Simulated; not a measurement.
# GdSi2Rh2: Hubbard U from linear response, part 2 of 2

Aim: a Hubbard U for Gd in GdSi2Rh2 from linear response.

functionals named at each step; plane waves, U on orthogonalised atomic orbitals unless named otherwise, collinear spin, no spin–orbit coupling.

So far. Step 4 (PBE, one cell): U on Gd is 4.38 eV. All images of the site are shifted together here, so the value is not converged.

**5. PBE, q-mesh 2×2×1**

Level of this step: PBE with U on Gd f by linear response, ortho-atomic projectors.

A mesh of wavevectors stands for a supercell in which the shifted site is farther from its images.

Input file input.yaml:

```yaml
crystal:
  lattice:
    - [-2.02712119, 2.02712119, 5.00636848]
    - [2.02712119, -2.02712119, 5.00636848]
    - [4.05424238, 4.05424238, -10.01273696]
  atoms:
    - { symbol: Gd, position: [0.0, 0.0, 0.0], spin: 7.8 }
    - { symbol: Gd, position: [0.0, 0.0, 0.5], spin: -7.8 }
    - { symbol: Si, position: [0.62313372, 0.62313372, 0.0] }
    - { symbol: Si, position: [0.62313372, 0.62313372, 0.5] }
    - { symbol: Si, position: [0.37686628, 0.37686628, 0.0] }
    - { symbol: Si, position: [0.37686628, 0.37686628, 0.5] }
    - { symbol: Rh, position: [0.75, 0.25, 0.25] }
    - { symbol: Rh, position: [0.75, 0.25, 0.75] }
    - { symbol: Rh, position: [0.25, 0.75, 0.25] }
    - { symbol: Rh, position: [0.25, 0.75, 0.75] }
magnetization:
  spin_polarized: true
kpoints:
  mp_grid: { grid: [10, 10, 5] }
hamiltonian:
  xc: pbe
  hubbard:
    sites: [{ species: Gd, l: f, u_eff: linear-response }]
    projectors: ortho-atomic
    lr: { qmesh: [2, 2, 1] }
scf:
  occupations: { method: fermi_dirac, width: 0.1 }
output:
  eigenvalues: true
```

Command:

```
$ dft run input.yaml --threads 4 --pin off --max-ram 8192MiB --backend cpu --events-out ev --progress --plain --runs-dir out
```

Numbers of over 12 decimals in the logs are rounded to 6 here.

Log:

```text
[...]
LR-U cycle 1: input U_eff = [0.000, 0.000] eV
Crystal: 10 atoms, lattice volume = 164.578 Å³
Basis set: ecut = 420 eV, 3243 PW (Γ), FFT grids on a1+a2+a3, a2, −a1+a2
Bands: 82, of which v1, the nominal top of the filled ones, is band 60 counted from 1 (59 counted from 0)
Symmetry: 8 space group operations
[...]
k-points: 93 of 500
[...]
Starting moments: Σ|m| = 15.6 μB on 2 of 10 sites
[...]
SCF iter   1: F=—  HF=-46846.932741 eV  |F-HF|=—  |Δ(HF+E_count)|=         —  Δρ=3.49e-1 (↑3.49e-1 ↓3.49e-1)  dr2=9.85e2  dr2_m=3.81e1  M=0.000 μB ∫|m|=3.648 μB  β_m=0.30  ethr=1.00e-1  ⟨swp⟩=4.3  Hψ=20670  notcnv=0
[...]
SCF iter  28: F=-46830.406179 eV  HF=-46830.406179 eV  |F-HF|=7.28e-12  |Δ(HF+E_count)|=  2.18e-11  Δρ=2.06e-8 (↑2.06e-8 ↓2.06e-8)  dr2=1.95e-12  dr2_m=1.96e-13  M=0.000 μB ∫|m|=14.434 μB  ethr=2.12e-12 (applied; sched 1.00e-12)  ⟨swp⟩=2.0  Hψ=13869  notcnv=0
SCF 1 converged in 28 iterations: F = -46830.406179 eV  dr2 = 1.95e-12
[...]
LR-U reference ψ shed before the perturbed-orbit SCFs — 0.73 GiB of wavefunction and exchange-operator storage released
NSCF: frozen V_eff on 93 k-points
[...]
DFPT response loops at q = (0, -0.5, 0) (fractional): preconditioner auto → Kerker (q_TF=auto, 2.588 Å⁻¹) (partly filled bands, converged f_vac=0.000); β = 1.00, the filter's whole step (`scf.mixing.beta` (0.30) is not read by the response loops under this deck's `scf.mixing.preconditioner`; to damp them name `kerker` or `kerker_dos`, under which they read `scf.mixing.beta`, and type it under 1.00, their step now; both keys bind the ground state too); Broyden in place of MSR1
[...]
LR-U cycle 1: largest |computed − input| of the U and V asked for = 4.4986 eV
LR-U result after 1 cycle(s), on the 2×2×1 q mesh at shift [0, 0, 0]:
[...]
q = [0.0000, 0.0000, 0.0000], weight 0.2500: sites [0] shifted on 93 pairs of k-points with 82 bands, 7 passes, the loops' stops and last bands leave some 4.6e-5 eV⁻¹ in χ
[...]
SCF 2 converged in 13 iterations: F = -46830.047853 eV  dr2 = 5.82e-8
SCF converged after 13 iterations
Magnetization: 0.0000 μB (60.0000 up, 60.0000 down)
Absolute magnetization: 14.6981 μB (∫|ρ↑−ρ↓|, with the PAW one-centre terms)
[...]
Per-site moments (μB) at R_I (Å): [(7.097672, 1.287271), (-7.097672, 1.287271), (-0.000271491, 0.986800), (0.000271491, 0.986800), (-0.000271491, 0.986800), (0.000271491, 0.986800), (-1.489660962468377e-17, 0.986800), (1.132115120542536e-16, 0.986800), (1.3395964365425179e-16, 0.986800), (-3.618727244484324e-17, 0.986800)]
Free energy (F): -46830.047853 eV
[...]
Internal energy: -46829.906818 eV  (E = F + TS)
E sigma→0 (E₀):  -46829.977336 eV
Entropy (-TS):   -0.141034 eV (-14.103 meV/atom)
Fermi energy:    16.141016 eV
[...]
--- Band table (eV; the first three rows and the last of 186) ---
  k-point 0 ↑: bands = [... 56 lower, 14.7028, 14.8459, 15.2461, 15.2798, 15.5829, 16.1308, 16.6918, 16.9203, ... 18 higher]
  k-point 1 ↑: bands = [... 56 lower, 14.6570, 14.7058, 15.0047, 15.2932, 15.5257, 16.4624, 16.7128, 16.9157, ... 18 higher]
  k-point 2 ↑: bands = [... 56 lower, 14.4223, 14.9567, 15.2727, 15.3252, 15.4319, 16.3259, 16.6368, 16.7374, ... 18 higher]
  k-point 92 ↓: bands = [... 56 lower, 14.3381, 16.0553, 16.6008, 16.6363, 16.6932, 17.1994, 17.8186, 17.8320, ... 18 higher]
Occupation matrices written to <dir>
```

The job ended after 21 min (4 threads of Arm Neoverse V1, shared host; peak memory 5.9 GiB; 84 min of CPU time).

The response of each shell:

| site | electrons | χ₀ (1/eV) | χ (1/eV) | U (eV) |
| --- | --- | --- | --- | --- |
| Gd1 | 7.127 | -0.1823 | -0.1001 | 4.50 |
| Gd2 | 7.127 | -0.1823 | -0.1001 | 4.50 |

For Gd1 the on-site elements alone give 1/χ₀ − 1/χ = 4.50 eV, the inverses of the full matrices 4.50 eV, and the program reports 4.50 eV. The state, moments and gap printed next belong to the closing SCF at this U.

Read from the output:

```yaml
magnetization: 0 μB
final_state: antiferromagnetic
largest_moment: 7.098 μB
```

U on Gd is 4.50 eV here against 4.38 eV (+3 %) in the run that differs in the way the response is sampled and in its k-mesh (PBE, one cell), at 7.4 times its CPU time.

**6. PBE, one cell**

This input is changed on purpose, to see how the response run answers a poor choice.

Changes to input.yaml since step 5:

```diff
@@ -19,3 +19,3 @@
 kpoints:
-  mp_grid: { grid: [10, 10, 5] }
+  mp_grid: { grid: [10, 10, 10] }
 hamiltonian:
@@ -25,5 +25,6 @@
     projectors: ortho-atomic
-    lr: { qmesh: [2, 2, 1] }
+    lr: { d_alpha: 2.0 }
 scf:
   occupations: { method: fermi_dirac, width: 0.1 }
+  max_iter: 100
 output:
```

Log:

```text
[...]
E_paw        = -29296.677043  (= ΣΔE_a)
  E_vpaw       = -1301.403052  (= ΣTr[D̂ρ^β])
  E_aug_tail   = 0.003636  (compensation charges beyond the density's cutoff)
  E_ewald      = -13440.527221
  E_smearing   = -0.148462  (= −TS)
  E_closure    = 3.542752  (closes the sum)
  Σ components = -46826.854629   (vs F -46826.854629, Δ=0.00e0)
  E_U(N_0), held occupations = 0.000000000 eV
End of that report.
Error: SIGTERM received: cancelled by the caller after 15 completed SCF iterations
[key lines of the parts left out:]
Converged-ψ floor refinement (derivative, response, wavefunction or occupation consumer): ⟨swp⟩=2.0  Hψ=55798  notcnv=0
Magnetization: 0.0440 μB (60.0220 up, 59.9780 down)
Free energy (F): -46826.854629 eV
Fermi energy:    16.112217 eV
```

Run time: 27 min. Hardware: 4 threads; peak memory 4.9 GiB.

The run was stopped unfinished when the time set aside for it ran out, so what it printed is not taken as a result. The fault in the input: a perturbation far outside the linear range.

**7. All values together**

| run | k-mesh | state of the response | U(Gd) (eV) | largest moment at that U (μB) | CPU time |
| --- | --- | --- | --- | --- | --- |
| PBE | 9×9×9 | - | 0 | 6.99 | 4.7 min |
| PBE, one cell | 7×7×7 | chosen order | 4.38 | 7.10 | 11 min |
| PBE, q-mesh 2×2×1 | 10×10×5 | chosen order | 4.50 | 7.10 | 84 min |

**8. Outcome**

| Quantity | Value |
| --- | --- |
| U(Gd), one-shot value on the finest mesh | 4.50 eV |
| range of U(Gd) over these recipes | 4.38 to 4.50 eV |

What this shows: Linear response puts U for Gd in GdSi2Rh2 at 4.5 eV (PBE, q-mesh 2×2×1), and the recipes tried spread from 4.4 to 4.5 eV. The cheapest one-shot value (PBE, one cell) is 4.38 eV and that on the finest mesh (PBE, q-mesh 2×2×1) 4.50 eV, -3 % apart, at 7.4 times the CPU time. The magnetic states on which the responses were measured: chosen order; 2 starts finished among the 2 run to choose the order.

[Logs and program files are shortened in this print: banners, set-up blocks, solver, clock and traceback lines can be left out without a mark of their own.]

[Logs are printed without paths, hosts, clocks, repeated set-up lines and the standing remarks that a program may print on its own settings, such as how far it seeks lower states.]

[Hosts, paths, dates, database ids (printed as entryN), source tags and the programs' standing remarks are cut or masked in the printed files.]

[Where a cell is said to come from a database of computed structures, the database is the Materials Project.]
